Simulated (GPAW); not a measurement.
# TiO2 (Anatase): changed settings of a GW run in GPAW

Aim: change inputs of a GW run on TiO2 (Anatase) and see what moves.

Program: GPAW 26.7.0. Level of theory: LDA and many-body steps on it, plane waves. Results are calculated unless marked as measured.

Report form: the programs' logs are mostly left out.

### Step 1. The structure

The structure is tetragonal, space group I4_1/amd (No. 141). Conventional cell: a = 3.784 Å, b = 3.784 Å, c = 9.515 Å, α = 90.00°, β = 90.00°, γ = 90.00°. Ti has 6 O at 1.93 to 1.98 Å nearest. Nearest to O lie 3 Ti at 1.93 to 1.98 Å. Farther neighbours and most contacts between anions are not listed.

As a file:

```cif
data_structure
_symmetry_space_group_name_H-M 'I4_1/amd:1'
_symmetry_Int_Tables_number 141
_cell_length_a 3.7842
_cell_length_b 3.7842
_cell_length_c 9.5146
_cell_angle_alpha 90.000
_cell_angle_beta 90.000
_cell_angle_gamma 90.000
_cell_volume 136.25
loop_
_atom_site_label
_atom_site_type_symbol
_atom_site_symmetry_multiplicity
_atom_site_Wyckoff_symbol
_atom_site_fract_x
_atom_site_fract_y
_atom_site_fract_z
_atom_site_occupancy
Ti1 Ti 4 a 0.00000 0.00000 0.00000 1
O1 O 8 e 0.00000 0.00000 0.20810 1
```

The cell and positions come from the Crystallography Open Database and are kept as given unless a step says otherwise.

### Step 2. Base

This step: GPAW 26.7.0; G0W0 on LDA, plane waves, PAW.

G0W0 replaces the xc potential by the self-energy, built once from these orbitals. Only a window of levels is corrected, while the sums run over the empty bands that the input names.

The input, run.py:

```python
import json
import numpy as np
from gpaw.mpi import world
from gpaw.response.g0w0 import G0W0

gw = G0W0('full.gpw',
    filename='gw',
    kpts=[0, 14, 26],
    bands=(22, 26),
    ecut=39,
    nbands=37,
    integrate_gamma='WS',
    ppa=True)
gw.calculate()
res = {mode: {k: v for k, v in r.items() if k != 'sigma_eskwn'}
       for mode, r in gw.all_results.items()}

if world.rank == 0:
    with open('result.json', 'w') as f:
        json.dump(res, f, default=lambda x: x.tolist())
```

Command:

```
$ mpirun -n 8 gpaw python run.py
```

Run time: 83 s. Hardware: 8 MPI ranks of Arm Neoverse V2, shared host; peak memory 5.5 GiB; 11 min of CPU time.

Numbers from this step:

```yaml
g0w0_gap_on_the_points_computed: 4.473 eV
least_direct_g0w0_gap_on_the_computed_points: 4.818 eV
z_at_the_valence_top: 0.7298
z_at_the_conduction_bottom: 0.7465
starting_gap_on_the_mesh: 2.069 eV
k_of_the_valence_top: 0.5, 0.5, 0
k_of_the_conduction_bottom: 0, 0, 0
```

The gap on the mesh goes from 2.07 eV to 4.47 eV, a correction of +2.40 eV.

### Step 3. Treatment of q = 0

Changes to run.py since step 2:

```diff
@@ -9,5 +9,5 @@
     bands=(22, 26),
-    ecut=39,
-    nbands=37,
-    integrate_gamma='WS',
+    ecut=52,
+    nbands=58,
+    integrate_gamma='reciprocal',
     ppa=True)
```

Command:

```
$ mpirun -n 8 gpaw python run.py
```

It took 2.6 min on 8 MPI ranks; peak memory 5.5 GiB.

This step gave:

| Item | Value |
| --- | --- |
| G0W0 gap on the points computed | 4.222 eV |
| least direct G0W0 gap on the computed points | 4.559 eV |
| Z at the valence top | 0.7561 |
| Z at the conduction bottom | 0.7753 |
| starting gap on the mesh | 2.069 eV |
| k of the valence top | 0.5, 0.5, 0 |
| k of the conduction bottom | 0, 0, 0 |

Against G0W0 in GPAW (6×6×6 mesh, 37 bands, screening to 39 eV, Godby-Needs plasmon pole), the gap moves by −0.250 eV.

### Step 4. No empty band in the sums

Changes to run.py since step 3:

```diff
@@ -10,4 +10,4 @@
     ecut=52,
-    nbands=58,
-    integrate_gamma='reciprocal',
+    nbands=24,
+    integrate_gamma='WS',
     ppa=True)
```

Command:

```
$ mpirun -n 8 gpaw python run.py
```

It took 40 s on 8 MPI ranks; peak memory 5.5 GiB; 5.4 min of CPU time.

The run ended normally, though the input holds a fault or crude settings.

The fault put into this input: no empty band in the sums.

### Step 5. Side by side

Times are wall times on 8 MPI ranks of Arm Neoverse V2, shared host, good to a factor of about two.

```tsv
run	mesh	bands	screening cutoff (eV)	DFT gap (eV)	gap on the mesh (eV)	direct (eV)	time
base	6×6×6	37	39	2.069	4.473	4.818	83 s
treatment of q = 0	6×6×6	58	52	2.069	4.222	4.559	2.6 min
```

### Step 6. Summary of results

```json
{
 "base": "4.473 eV",
 "treatment of q = 0": "4.222 eV",
 "known limits": "not at the basis limit"
}
```

In words: Treatment of q = 0: −0.250 eV against base (keys changed: ecut_chi, nbands and integrate_gamma; the shift is their joint effect). Bands and cutoff are finite, so the gap is not at the basis limit. The miss can reach some tenths of an eV and take either sign; the mesh is an error of its own. These stock PAW sets were not made for GW. In the G0W0 runs levels were corrected at 3 k points alone, so a gap called «on the mesh» is the least over those, and an edge elsewhere would be missed.

[Paths, hosts, dates, memory and timing lines, banners, echoed tables and standing remarks are left out of the program output.]

[Logs are printed without paths, hosts, clocks, repeated set-up lines and the standing remarks that a program may print on its own settings, such as how far it seeks lower states.]

[Runs of the session that timed out or met a known fault of the program may be left out.]

[Hosts, paths, dates, database ids (printed as entryN), source tags and the programs' standing remarks are cut or masked in the printed files.]
